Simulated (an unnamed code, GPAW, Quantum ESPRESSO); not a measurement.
# Bands by layer and vacuum level of monolayer BiTeBr, part 7 of 9

Aim: the bands that angle-resolved photoemission would see on monolayer BiTeBr, and the vacuum level.

unnamed code, Quantum ESPRESSO 7.5 and GPAW 26.7.0; DFT, PBEsol, plane-wave PAW, default files, scalar-relativistic (the session's first sound run).

So far, gap on the k-mesh (eV): step 3 (relaxation, PBEsol) 1.78; step 4 (layer-resolved bands, DOS and potential, PBEsol) 1.78; step 5 (with spin–orbit coupling, PBEsol spin-orbit) 0.859; step 6 (Quantum ESPRESSO: self-consistent run) 1.77.

**10. The same cell in GPAW**

This step: DFT, PBEsol, PAW datasets of GPAW, plane waves, scalar-relativistic (GPAW 26.7.0).

GPAW, with its own PAW datasets and plane waves, is a further check on the main run's cell.

run.py

```python
import json
import numpy as np
from ase import Atoms
from ase.parallel import paropen
from gpaw import GPAW, PW, FermiDirac, Mixer, MixerDif, setup_paths

setup_paths.insert(0, '.')
atoms = Atoms(['Te', 'Bi', 'Br'],
              cell=[[4.199504, -0.0, 0.0], [-2.099752, 3.636877, -0.0], [0.0, -0.0, 18.594585]],
              scaled_positions=[[0.333333, 0.666667, 0.597355], [-0.0, -0.0, 0.502043], [0.666667, 0.333333, 0.403978]],
              pbc=(True, True, False))
params = dict(mode=PW(420),
              xc='PBEsol',
              kpts={'size': (6, 6, 1), 'gamma': True},
              occupations=FermiDirac(0.02),
              nbands=-8,
              maxiter=200,
              txt='gs.txt',
              mixer=Mixer(0.05, 8, 80),
              poissonsolver={'dipolelayer': 'xy'})
atoms.calc = calc = GPAW(**params)
atoms.get_potential_energy()
ef = calc.get_fermi_level()
nk, ns = len(calc.get_ibz_k_points()), calc.get_number_of_spins()
out = dict(free=atoms.get_potential_energy(force_consistent=True), ef=ef, nel=calc.get_number_of_electrons(), cell=atoms.cell[:], frac=atoms.get_scaled_positions(wrap=False),
           eig=[[calc.get_eigenvalues(k, s) for k in range(nk)] for s in range(ns)], forces=atoms.get_forces(apply_constraint=False))
out['v'] = calc.get_electrostatic_potential().mean(axis=(0, 1))
out['site_potential'] = calc.get_atomic_electrostatic_potentials()
dos = calc.dos(shift_fermi_level=False)
e = ef + np.arange(-30, 12, 0.05)
out['e'], out['dos'] = e - ef, dos.raw_dos(e, width=0.12)
kpts = [[0.333333, 0.333333, 0.0], [0.316667, 0.316667, 0.0], [0.3, 0.3, 0.0], [0.283333, 0.283333, 0.0], ..., [0.35, 0.3, 0.0]]  # list cut here
bands = calc.fixed_density(kpts=kpts, symmetry='off', txt='bands.txt', convergence={'bands': -2})
out['band_e'] = [[bands.get_eigenvalues(k, s) for k in range(len(kpts))] for s in range(ns)]
bands.write('bands.gpw', mode='all')
with paropen('out.json', 'w') as f:
    json.dump(out, f, default=lambda a: a.tolist())
```

Launch:

```console
gpaw-setup -f PBEsol Te > setup.log
gpaw-setup -f PBEsol Bi > setup.log
gpaw-setup -f PBEsol Br > setup.log
OMP_NUM_THREADS=1 mpirun -n 8 gpaw python run.py > run.log
```

Numbers of over 12 decimals in the logs are rounded to 6 here.

The program printed:

```text
__  _  _
 | _ |_)|_||  |
 |__||  | ||/\| - 26.7.0

units:  Angstrom and eV
cores:  8
OpenMP: True

Versions:

Paths:

Git-hashes:

OMP_NUM_THREADS: 1

Environment variables:
  GPAW_CPUPY:          False
  GPAW_DEBUG:          False
  GPAW_MPI_BACKEND:    cgpaw
  GPAW_MPI_OPTIONS:    None
  GPAW_NO_C_EXTENSION: False
  GPAW_NO_GPU_MPI:     False
  GPAW_TRACE:          False
  GPAW_USE_GPUS:       False

Input parameters:
  mode=PW(ecut=420.0),
  kpts=MonkhorstPack(size=(6, 6, 1), gamma=True),
  maxiter=200,
  mixer=Pulay(name='pulay', nmaxold=8, beta=0.05, weight=80, sigma=0.015, g_ss=None),
  nbands=-8,
  occupations=Occupations(name='fermi-dirac', width=0.02, fixmagmom=False),
  poissonsolver=PoissonSolver(dipolelayer='xy'),
  xc=XC(name='PBEsol')

Diagonalizing LCAO Hamiltonian
Converting LCAO to pw mode

         Te

       Bi

             Br

Atoms  # Å, Bohr magnetons
|   | symbol |         x |        y |         z |    initial magnetic moments |
|---|--------|-----------|----------|-----------|-----------------------------|
| 0 |     Te | -0.000002 | 2.424586 | 11.107568 | ( 0.0000,  0.0000,  0.0000) |
| 1 |     Bi |  0.000000 | 0.000000 |  9.335281 | ( 0.0000,  0.0000,  0.0000) |
| 2 |     Br |  2.099754 | 1.212291 |  7.511803 | ( 0.0000,  0.0000,  0.0000) |

Unit cell  # Å
| periodic |         x |         y |         z |   lengths |     angles |
|----------|-----------|-----------|-----------|-----------|------------|
|      yes |  4.199504 | -0.000000 |  0.000000 |  4.199504 |  90.000000 |
|      yes | -2.099752 |  3.636877 | -0.000000 |  4.199504 |  90.000000 |
|       no |  0.000000 | -0.000000 | 18.594585 | 18.594585 | 120.000001 |

Number of symmetries: 1
Symmetry operations  # r_c * U_cc + t_c -> r_c
|   | kind |            matrix            |
|---|------|------------------------------|
| 0 |  E   |  1, 0, 0,  0, 1, 0,  0, 0, 1 |

BZ-sampling:
  Number of BZ points: 36
  Number of IBZ points: 20

  Monkhorst-Pack size: [6, 6, 1]
  Monkhorst-Pack shift: [0.083333, 0.083333, 0.0]

K-points  # in reciprocal-cell coordinates
|     |                                coordinates |     weight |
|-----|--------------------------------------------|------------|
|   0 | (  0.00000000,   0.00000000,   0.00000000) | 0.02777778 |
|   1 | (  0.00000000,   0.16666667,   0.00000000) | 0.05555556 |
|   2 | (  0.00000000,   0.33333333,   0.00000000) | 0.05555556 |
|   3 | (  0.00000000,   0.50000000,   0.00000000) | 0.02777778 |
|   4 | (  0.16666667,  -0.33333333,   0.00000000) | 0.05555556 |
|   5 | (  0.16666667,  -0.16666667,   0.00000000) | 0.05555556 |
|   6 | (  0.16666667,   0.00000000,   0.00000000) | 0.05555556 |
|   7 | (  0.16666667,   0.16666667,   0.00000000) | 0.05555556 |
|   8 | (  0.16666667,   0.33333333,   0.00000000) | 0.05555556 |
|   9 | (  0.16666667,   0.50000000,   0.00000000) | 0.05555556 |
| ... |                                            |            |
|  19 | (  0.50000000,   0.50000000,   0.00000000) | 0.02777778 |

Plane wave coefficients: 5577
Cutoff: 420.0 eV

Spin-components: 1 (collinear spins)
Bands:           22
Projectors:      16
Spin-degeneracy: 2
Datatype:        complex128

  Storage: CPU
  Wave functions: 38_501_760 bytes (4_812_720 per core)
  Projectors: 49_002_240 bytes (6_125_280 per core)

Parallelization:
  kpt:    4
  domain: 2
  band:   1

Density:
  Valence electrons: 28.0
  Components: 1
  Grid points: [20 20 90]
  Charge: 0.0  # |e|

Potential:
  Grid points: [20 20 90]

species:
  Te:
    name:    Tellurium
    Z:       52.0
    valence: 6
    core:    46
    charge:  0.0  # [|e|]
    compensation charges:
      type: gauss
      rc: 0.36  # [Å]
      lmax: 2
    cutoffs:
      filter: 2.09  # [Å]
      core: 3.17  # [Å]
    projectors
    | kind |    occ | energy [eV] | rcut [Å] |
    |------|--------|-------------|----------|
    |   5s |  2.000 |     -15.132 |    1.180 |
    |   5p |  4.000 |      -5.970 |    1.196 |
    |    s |        |      12.080 |    1.180 |
    |    p |        |      21.241 |    1.196 |
    |    d |        |       0.000 |    1.238 |

    Using partial waves for Te as LCAO basis

  Bi:
    name:    Bismuth
    Z:       83.0
    valence: 15
    core:    68
    charge:  0.0  # [|e|]
    compensation charges:
      type: gauss
      rc: 0.38  # [Å]
      lmax: 2
    cutoffs:
      filter: 2.23  # [Å]
      core: 2.33  # [Å]
    projectors
    | kind |    occ | energy [eV] | rcut [Å] |
    |------|--------|-------------|----------|
    |   6s |  2.000 |     -14.443 |    1.286 |
    |   6p |  3.000 |      -4.606 |    1.275 |
    |   5d | 10.000 |     -27.097 |    1.349 |
    |    s |        |      12.769 |    1.286 |
    |    p |        |      22.605 |    1.275 |
    |    d |        |       0.114 |    1.349 |

    Using partial waves for Bi as LCAO basis

  Br:
    name:    Bromine
    Z:       35.0
    valence: 7
    core:    28
    charge:  0.0  # [|e|]
    compensation charges:
      type: gauss
      rc: 0.35  # [Å]
      lmax: 2
    cutoffs:
      filter: 1.98  # [Å]
      core: 2.38  # [Å]
    projectors
    | kind |    occ | energy [eV] | rcut [Å] |
    |------|--------|-------------|----------|
    |   4s |  2.000 |     -20.120 |    1.111 |
    |   4p |  5.000 |      -7.856 |    1.111 |
    |    s |        |       7.091 |    1.111 |
    |    p |        |      19.355 |    1.111 |
    |    d |        |       0.000 |    1.111 |

    Using partial waves for Br as LCAO basis

Reference energy: -840261.161370  # eV

eigensolver:
  PPCG
  Converge bands: occupied
  niter=2

density mixing:
  Pulay-Mixer
  Linear mixing parameters: 0.05
  Old densities: 8
  Fourier metric: weight=80, sigma=0.015

occupation numbers:
  Fermi-Dirac:
    width: 0.0200  # eV

<gpaw.new.pw.poisson.DipoleLayerPWPoissonSolver object at 0x57a2ad125280>
xc functional:
  name: PBEsol with 2 nearest neighbor stencil

convergence criteria:
- Maximum [total energy] change in last 3 cyles: 0.0005 eV / valence electron
- Maximum integral of absolute [dens]ity change: 0.0001 electrons / valence electron
- Maximum integral of absolute [eigenst]ate change: 4e-08 eV^2 / valence electron
maximum number of iterations: 200

SCF iterations
|iter     |      energy | eigst |  dens |
|---------|-------------|-------|-------|
|iter:   1|  -12.049599 | -0.44 |       |
|iter:   2|  -11.980352 | -2.11 | -1.29 |
|iter:   3|  -11.808248 | -2.53 | -1.34 |
|iter:   4|  -11.799780 | -3.46 | -1.59 |
|iter:   5|  -11.793959 | -4.00 | -1.67 |
|iter:   6|  -11.792439c| -3.43 | -1.78 |
|iter:   7|  -11.793607c| -3.79 | -2.19 |
|iter:   8|  -11.791499c| -4.21 | -2.38 |
|iter:   9|  -11.791520c| -5.23 | -3.22 |
|iter:  10|  -11.791557c| -5.53 | -3.25 |
|iter:  11|  -11.791560c| -6.51 | -3.80 |
|iter:  12|  -11.791570c| -6.07 | -3.88 |
|iter:  13|  -11.791570c| -7.27 | -4.38c|
|iter:  14|  -11.791570c| -7.81c| -4.56c|

Converged in 14 steps
Energy contributions relative to reference atoms: (reference = -840261.161370)

Energy contributions:
  Kinetic:          31.694491
  Coulomb:         -30.765945
  Zero:             -1.356603
  External:          0.000000
  Xc:              -11.363514
  Entropy:          -0.000000
  Spinorbit:         0.000000
  ----------------------------
  Free energy:     -11.791570
  Extrapolated:    -11.791570

dipole moment: (-9.180591, -13.658794, 0.059367)  # |e|*Ang

Fermi level: -1.440
Eigenvalues  # (at kpt = [0.000, 0.000, 0.000])
| band index |      eig [eV] | occ [0-2] |
|------------|---------------|-----------|
|          0 |       -25.076 |     2.000 |
|        ... |               |           |
|          6 |       -14.420 |     2.000 |
|          7 |       -10.564 |     2.000 |
|          8 |        -4.514 |     2.000 |
|          9 |        -4.219 |     2.000 |
|         10 |        -4.219 |     2.000 |
|         11 |        -3.038 |     2.000 |
|         12 |        -2.753 |     2.000 |
|         13 |        -2.753 |     2.000 |
|         14 |        -0.884 |     0.000 |
|         15 |         0.074 |     0.000 |
|         16 |         0.074 |     0.000 |
|         17 |         2.665 |     0.000 |
|         18 |         3.328 |     0.000 |
|         19 |         3.830 |     0.000 |
|         20 |         4.431 |     0.000 |
|         21 |         5.217 |     0.000 |

Gap: 1.744 eV
Transition (v -> c):
  (s=0, k=5, n=13, [0.17, -0.17, 0.00]) -> (s=0, k=0, n=14, [0.00, 0.00, 0.00])
Direct/indirect transitions are different
Direct gap: 1.869 eV
Transition at: (s=0, k=0, n=13, [0.00, 0.00, 0.00])
vacuum-level: 3.442  # V
Workfunctions: 4.529, 5.236 eV (top, bottom)

Forces  # eV/Ang
|        x |        y |        z |
|----------|----------|----------|
|  0.00002 | -0.00001 |  0.02055 |  # Te   0
| -0.00002 |  0.00000 |  0.01915 |  # Bi   1
|  0.00002 | -0.00001 | -0.04807 |  # Br   2

```

Numbers from this step:

```
free energy                                                         : -11.79 eV
Fermi energy                                                        : -1.440 eV
gap on the k-mesh                                                   : 1.744 eV
ionisation potential, upper face                                    : 5.670 eV
upper vacuum level less the lowest empty level (Kohn–Sham affinity) : 3.973 eV
ionisation potential, lower face                                    : 6.377 eV
gap on the path                                                     : 1.697 eV
```

A(k,E), total over k along the path and E. Zero: valence-band maximum.

Values in eV⁻¹, 12 rows by 16 columns, each cell a mean:
```
1.61 1.68 1.49 1.11 0.82 0.29 0.21 0.23 0.51 1.28 1.57 1.61 1.59 1.42 1.67 1.63
0.98 1.05 1.34 1.72 1.83 1.82 1.65 1.72 1.70 1.03 0.93 1.04 1.12 1.42 1.14 0.98
0.16 0.16 0.18 0.25 0.49 1.04 1.19 1.17 0.94 0.78 0.56 0.41 0.36 0.20 0.15 0.16
0.10 0.11 0.13 0.15 0.20 0.25 0.38 0.30 0.23 0.18 0.14 0.12 0.11 0.11 0.10 0.10
0.31 0.43 0.68 0.88 1.04 1.39 1.67 1.55 1.27 0.84 0.37 0.24 0.22 0.24 0.30 0.30
1.51 1.43 1.29 1.38 1.60 1.64 1.56 1.60 1.44 1.55 1.95 1.94 1.87 1.77 1.51 1.51
1.29 1.26 1.28 1.39 1.54 2.18 2.46 2.37 2.03 1.52 1.13 1.12 1.18 1.20 1.33 1.29
0.50 0.95 1.17 1.51 1.80 0.94 0.49 0.65 1.34 1.66 1.70 1.72 1.71 1.55 0.94 0.50
2.32 1.91 1.69 1.05 0.27 0.12 0.10 0.11 0.18 0.68 0.96 0.68 0.55 0.80 1.68 2.31
0.38 0.33 0.21 0.11 0.07 0.05 0.05 0.05 0.06 0.10 0.23 0.62 0.79 0.75 0.55 0.39
0.08 0.07 0.06 0.05 0.04 0.03 0.03 0.03 0.03 0.04 0.06 0.08 0.09 0.08 0.08 0.08
0.04 0.04 0.03 0.03 0.02 0.02 0.02 0.02 0.02 0.03 0.03 0.03 0.04 0.04 0.04 0.04
```
Columns: k along the path (Å⁻¹) from 0 to 2.36; rows upwards: E (eV) from -6.51 to 4.18.

Peaks of A(k,E) at the labelled points: for each region the eleven nearest the zero at most, each over 6 % of that point's highest, and the highest may be left out; weight and spread sum the levels within three half widths or 0.3 eV, so near peaks share levels. Peaks of the spectral function, the first 40 of 67 rows:

| point | weight on | E (eV) | A (1/eV) | weight near the peak | rms spread of levels (eV) |
| --- | --- | --- | --- | --- | --- |
| K | total | -3.33 | 3.526 | 3 | 0.171 |
| K | total | -1.43 | 2.107 | 2 | 0.181 |
| K | total | -1.11 | 2.172 | 2 | 0.181 |
| K | total | -0.49 | 1.845 | 1 | 0 |
| K | total | 2.93 | 1.728 | 1 | 0 |
| K | total | 3.83 | 2.147 | 2 | 0.161 |
| K | total | 4.09 | 2.118 | 2 | 0.161 |
| K | top | -3.31 | 0.638 | 0.553 | 0.176 |
| K | top | -1.43 | 0.697 | 0.678 | 0.181 |
| K | top | -1.11 | 0.746 | 0.678 | 0.181 |
| K | top | -0.49 | 0.668 | 0.367 | 0 |
| K | top | 2.93 | 0.579 | 0.34 | 0 |
| K | top | 3.85 | 0.592 | 0.586 | 0.16 |
| K | top | 4.11 | 0.666 | 0.586 | 0.16 |
| K | middle | -3.65 | 0.598 | 0.569 | 0.17 |
| K | middle | -3.37 | 0.561 | 0.569 | 0.17 |
| K | middle | -1.09 | 0.276 | 0.188 | 0.152 |
| K | middle | -0.49 | 0.255 | 0.14 | 0 |
| K | middle | 2.93 | 0.607 | 0.361 | 0 |
| K | middle | 3.81 | 0.616 | 0.446 | 0.138 |
| K | bottom | -3.31 | 1.23 | 0.923 | 0.145 |
| K | bottom | -1.43 | 0.657 | 0.611 | 0.181 |
| K | bottom | -1.11 | 0.655 | 0.611 | 0.181 |
| K | bottom | -0.49 | 0.603 | 0.332 | 0 |
| K | bottom | 2.93 | 0.231 | 0.13 | 0 |
| K | bottom | 3.85 | 0.325 | 0.314 | 0.161 |
| K | bottom | 4.11 | 0.344 | 0.314 | 0.161 |
| Γ | total | -1.61 | 3.818 | 3 | 0.139 |
| Γ | total | -0.15 | 3.843 | 3 | 0.134 |
| Γ | total | 1.75 | 1.802 | 1 | 0 |
| Γ | total | 2.71 | 3.298 | 2 | 0 |
| Γ | top | -1.87 | 0.254 | 0.154 | 0.112 |
| Γ | top | -0.13 | 1.986 | 1.502 | 0.126 |
| Γ | top | 1.75 | 0.465 | 0.25 | 0 |
| Γ | top | 2.71 | 0.922 | 0.558 | 0 |
| Γ | middle | -1.61 | 0.379 | 0.304 | 0.145 |
| Γ | middle | -0.15 | 0.715 | 0.584 | 0.139 |
| Γ | middle | 1.75 | 0.383 | 0.196 | 0 |
| Γ | middle | 2.71 | 1.423 | 0.883 | 0 |
| Γ | bottom | -1.59 | 2.551 | 1.925 | 0.128 |

From the valence-band maximum. Table of planar mean, electrostatic potential by z:

| z (Å) | planar mean, electrostatic potential (eV) |
| --- | --- |
| 0 | 6.02 |
| 1 | 6.38 |
| 2 | 6.38 |
| 3 | 6.38 |
| 4 | 6.38 |
| 5 | 6.36 |
| 6 | 6.08 |
| 7 | -0.266 |
| 8 | -2.47 |
| 9 | -9.32 |
| 10 | -4.24 |
| 11 | -12.2 |
| 12 | 1.95 |
| 13 | 5.45 |
| 14 | 5.66 |
| 15 | 5.67 |
| 16 | 5.67 |
| 17 | 5.67 |
| 18 | 5.67 |

The DOS has structure finer than the step of the table below, so its rows give means over 1 eV, whole bins alone (the curve runs from -23.8 to 6.59 eV). Peaks (eV: height): -22.4: 44.9, 3.1: 6.35.

The DOS by E, zero at the valence-band maximum; means over each step:

| E (eV) | DOS (states/eV/cell) |
| --- | --- |
| -23 | 2.49 |
| -22 | 7.51 |
| -21 | 0 |
| -20 | 0 |
| -19 | 0 |
| -18 | 0 |
| -17 | 0 |
| -16 | 0 |
| -15 | 0.00233 |
| -14 | 2.00 |
| -13 | 9.0e-5 |
| -12 | 0.329 |
| -11 | 1.36 |
| -10 | 0.425 |
| -9 | 1.27 |
| -8 | 0.615 |
| -7 | 0 |
| -6 | 0 |
| -5 | 0 |
| -4 | 1.25 |
| -3 | 2.93 |
| -2 | 2.05 |
| -1 | 4.01 |
| 0 | 1.76 |
| 1 | 4.1e-4 |
| 2 | 0.624 |
| 3 | 3.27 |
| 4 | 2.11 |
| 5 | 0.422 |
| 6 | 2.31 |

Levels are drawn here with a half width of 0.2 eV, so heights of A(k,E) don't compare between steps with other widths.

(Part 7 of 9 ends here.)

[Logs are printed without paths, hosts, clocks, repeated set-up lines and the standing remarks that a program may print on its own settings, such as how far it seeks lower states.]

[Hosts, paths, dates, database ids (printed as entryN), source tags and the programs' standing remarks are cut or masked in the printed files.]

[Maps of the electrostatic potential energy from the unnamed code leave out the sawtooth potential of an applied field or a dipole correction, so their vacuum need not be flat; work functions include it.]
